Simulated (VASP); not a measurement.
# Trigonal selenium: the gap lost when a hybrid functional screens its long-range exchange

## Problem

Trigonal selenium (space group P3$_1$21, three atoms in the cell) is a semiconductor built of helical chains. A global hybrid functional such as PBE0 opens its gap by mixing in exact exchange at all distances. HSE06 keeps the exact exchange only at short range, which converges faster with the k mesh but gives a smaller gap. Anyone who compares gaps from the two functionals needs to know how much of the opening this screening removes, and why.

The table gives the gaps computed with PBE, PBE0 and HSE06, and the electronic dielectric constant. Starting structures of one or more of the runs came from the Crystallography Open Database.

| quantity | symbol | value | unit | origin |
| --- | --- | --- | --- | --- |
| k-point mesh of the calculation | $\mathbf{k}$ | 4×4×3 | – | setting of the run |
| k-point mesh of the PBE run | $\mathbf{k}_0$ | 6×6×4 | – | setting of the run |
| band edges (indirect gap): valence top, conduction bottom (fractional k) | $\mathbf{k}_v, \mathbf{k}_c$ | (0.5, 0, 0.5), (0.333, 0.333, 0.5) | – | computed [1] |
| PBE gap | $E_g(0)$ | 0.9970 | eV | computed [1] |
| share of exact exchange in the global hybrid | $\alpha_g$ | 0.25 | – | setting of the run |
| gap of that global hybrid | $E_g(\alpha_g)$ | 2.315 | eV | computed [2] |
| share of short-range exact exchange in HSE | $\alpha$ | 0.25 | – | setting of the run |
| range parameter of HSE06 | $\omega_6$ | 0.2 | 1/Å | setting of the run |
| computed HSE06 gap, used from here on to size the hole | $E_g^{HSE06}$ | 1.783 | eV | computed [3] |
| electronic dielectric constant, mean (field response) | $\varepsilon_\infty$ | 11.77 | – | computed [4] |
| functional and k mesh of the field response | $\mathbf{k}_\varepsilon$ | LDA, 8×8×6 | – | setting of the run |

[1] Computed: VASP 6.6.1, plane waves and PAW, Kohn-Sham DFT, PBE.

[2] Computed: VASP 6.6.1, plane waves and PAW, Kohn-Sham DFT, PBE0.

[3] Computed: VASP 6.6.1, plane waves and PAW, Kohn-Sham DFT, HSE06.

[4] Computed: VASP 6.6.1, plane waves and PAW, Kohn-Sham DFT, LDA.

Constants: $e^2/4\pi\varepsilon_0$ = 14.4 eV Å; $a_B$ = 0.52918 Å.

**(a)** Find the largest loss of gap that the screening can cause, and from it an estimate of the HSE06 gap that makes no use of the HSE06 calculation.

**(b)** Use the computed HSE06 gap to find what share of this largest loss occurs, and express it as an effective range of the exchange.

**(c)** Screening can also be imitated by a global hybrid whose share of exact exchange is $1/\varepsilon_\infty$. What gap does this give?

## Solution

### The gap of the global hybrid

In generalised Kohn–Sham theory the gap is close to linear in the share $\alpha$ of exact exchange, $E_g(\alpha)=E_g(0)+\alpha\,dE_g/d\alpha$. The two computed end points give the slope:

$$\frac{dE_g}{d\alpha}=\frac{E_g(\alpha_g)-E_g(0)}{\alpha_g}=\frac{2.315-0.9970}{0.2500}\ \text{eV}=5.272\ \text{eV}.$$

At the share used in HSE,

$$E_g^{\rm glob}=0.9970\ \text{eV}+0.2500\times5.272\ \text{eV}=2.315\ \text{eV}.$$

This is the PBE0 gap again, because both functionals use the same share. Parts (a) and (b) therefore do not depend on the linearity; part (c) does.

### A bound on the long-range contribution

HSE splits the interaction,

$$\frac1r=\frac{\operatorname{erfc}(\omega r)}{r}+\frac{\operatorname{erf}(\omega r)}{r},$$

and keeps exact exchange for the first part only. For $\omega r\ll1$ the second part is a constant, $c=2\omega/\sqrt\pi$. With $e^2$ short for $e^2/4\pi\varepsilon_0$, its exchange operator is $-ce^2\rho(\mathbf r,\mathbf r')$, where $\rho$ is the density matrix for one spin. This matrix projects on the filled states, so every filled level falls by $ce^2$ and the empty levels stay where they are.

Beyond this limit, let the long-range exchange lower level $n$ by $\alpha e^2K_n$. Since $\operatorname{erf}(\omega r)/r$ has the positive Fourier transform $\hat v(q)=4\pi e^{-q^2/4\omega^2}/q^2$,

$$K_n=\int\!\frac{d^3q}{(2\pi)^3}\,\hat v(q)\,\langle n|e^{i\mathbf q\cdot\mathbf r}\rho\,e^{-i\mathbf q\cdot\mathbf r}|n\rangle .$$

Each matrix element of the projector lies between 0 and 1, and $\hat v$ integrates to $c$, so $0\le K_n\le c$. The gap lost is $\alpha e^2(K_v-K_c)$, with $v$ and $c$ as subscripts marking the valence and conduction edges. It cannot exceed

$$L^{\max}=\alpha\,\frac{e^2}{4\pi\varepsilon_0}\,\frac{2\omega}{\sqrt\pi}.$$

Two approximations enter here. The orbitals are held fixed, and the semilocal exchange that HSE puts in place of the removed part is taken to shift both edges alike.

For HSE06,

$$L_6^{\max}=\frac{0.2500\times14.400\ \text{eV Å}\times2\times0.2000\ \text{Å}^{-1}}{1.772}=0.8124\ \text{eV},$$

$$E_g^{06}=2.315\ \text{eV}-0.8124\ \text{eV}=1.503\ \text{eV}.$$

### The effective range of the exchange

The share of the largest loss that occurs follows from the computed HSE06 gap:

$$q=\frac{2.315-1.783}{0.8124}=0.655.$$

Suppose the whole reduction comes from the finite size of the exchange hole at the filled edge, and give that hole a Gaussian profile $\propto e^{-r^2/2\sigma^2}$. The mean of $\operatorname{erf}(\omega r)/r$ over it is $c/\sqrt{1+2\omega^2\sigma^2}$. Setting this equal to $qc$ gives

$$\sigma=\frac1{\omega_6}\sqrt{\frac{1/q^2-1}{2}}=\frac{1}{0.2000\ \text{Å}^{-1}}\sqrt{\frac{1/0.655^2-1}{2}}=4.1\ \text{Å}.$$

### A global hybrid with the dielectric share

With the share $1/\varepsilon_\infty$, the linear law gives

$$E_g^{1/\varepsilon}=0.9970\ \text{eV}+\frac{5.272\ \text{eV}}{11.77}=1.445\ \text{eV}.$$

This is about 0.34 eV below the HSE06 gap. The dielectric share retains some exchange at long range, but it is only about a third of the HSE share at short range, and the second change weighs more. The LDA commonly overestimates $\varepsilon_\infty$ when it makes the gap too small. A dielectric constant lower by a fifth would raise this result by about 0.1 eV.

| step | symbol | value | unit |
| --- | --- | --- | --- |
| slope of the gap with the share | $dE_g/d\alpha$ | 5.272 | eV |
| global-hybrid gap at HSE's share | $E_g^{glob}$ | 2.315 | eV |
| largest loss | $L_6^{\max}$ | 0.8124 | eV |
| HSE06 gap with the largest loss | $E_g^{06}$ | 1.503 | eV |
| share of the largest loss that occurs | $q$ | 0.655 | – |
| effective range of the exchange at the two edges that this implies, read as a Gaussian width | $\sigma$ | 4.1 | Å |
| gap of a global hybrid with share 1/ε∞ | $E_g^{1/\varepsilon}$ | 1.445 | eV |

### How much is lost, and why the bound overshoots

| quantity | estimate | reference | unit | estimate less reference |
| --- | --- | --- | --- | --- |
| HSE06 gap with the largest loss, against the HSE06 calculation | 1.503 | 1.783 (a) | eV | −0.280 (−15.7 %) |

(a) Full calculation, as in [3].

The computed loss between PBE0 and HSE06 is 0.532 eV, about four tenths of the 1.318 eV by which PBE0 opens the PBE gap. The constant-interaction estimate would remove about six tenths. It therefore puts the HSE06 gap 0.280 eV too low, on the side that the bound requires.

The derivation shows two causes with this sign. The long-range interaction weakens across the hole, so the filled edge falls by less than $\alpha e^2c$; and the long-range exact exchange lowers the empty edge a little too. In the full calculations the empty edge nevertheless rises from HSE06 to PBE0, by nearly as much as the filled edge falls, because PBE0 also drops the attractive semilocal exchange that HSE06 keeps at long range, and its removal lifts both edges. The two corrections to the bound come from matrix elements of $e^{i\mathbf q\cdot\mathbf r}$ between filled and empty states, so they can be argued to be of similar size. If they were equal, the hole at the filled edge would have a width between 2 and 3 Å. The 4.1 Å found above assigns everything to the filled edge and should not be read as the literal size of the hole. Even the smaller width makes $\omega\sigma$ about one half, so the constant limit is only a rough one for selenium.

The k mesh limits how finely these causes can be separated. Unscreened exchange has a Coulomb singularity, whose treatment on the coarse 4×4×3 mesh affects the PBE0 gap. The size of the remaining error is not known here, but its effect is easy to follow. A PBE0 gap higher by 0.1 eV would raise the estimate by the same amount and so reduce the miss to about 0.2 eV; it would also shorten $\sigma$ by rather more than 1 Å.

The full calculations place the band edges at the same k points with PBE, HSE06 and PBE0, so the opening and the loss refer to the same pair of states.

Measured cost of this study's runs, whether or not they are used above (VASP, Se, 3 atoms, cutoff 350 eV), all on 4 MPI ranks of AMD EPYC 9R45 (Zen 5), shared host:

| run | level | k-mesh | wall time |
| --- | --- | --- | --- |
| SCF and bands | PBE | 6×6×4 | 6.4 s |
| SCF and bands | HSE06 | 4×4×3 | 2.4 min |
| dielectric response | LDA | 8×8×6 | 50 s |
| SCF and bands | PBE0 | 4×4×3 | 2.3 min |
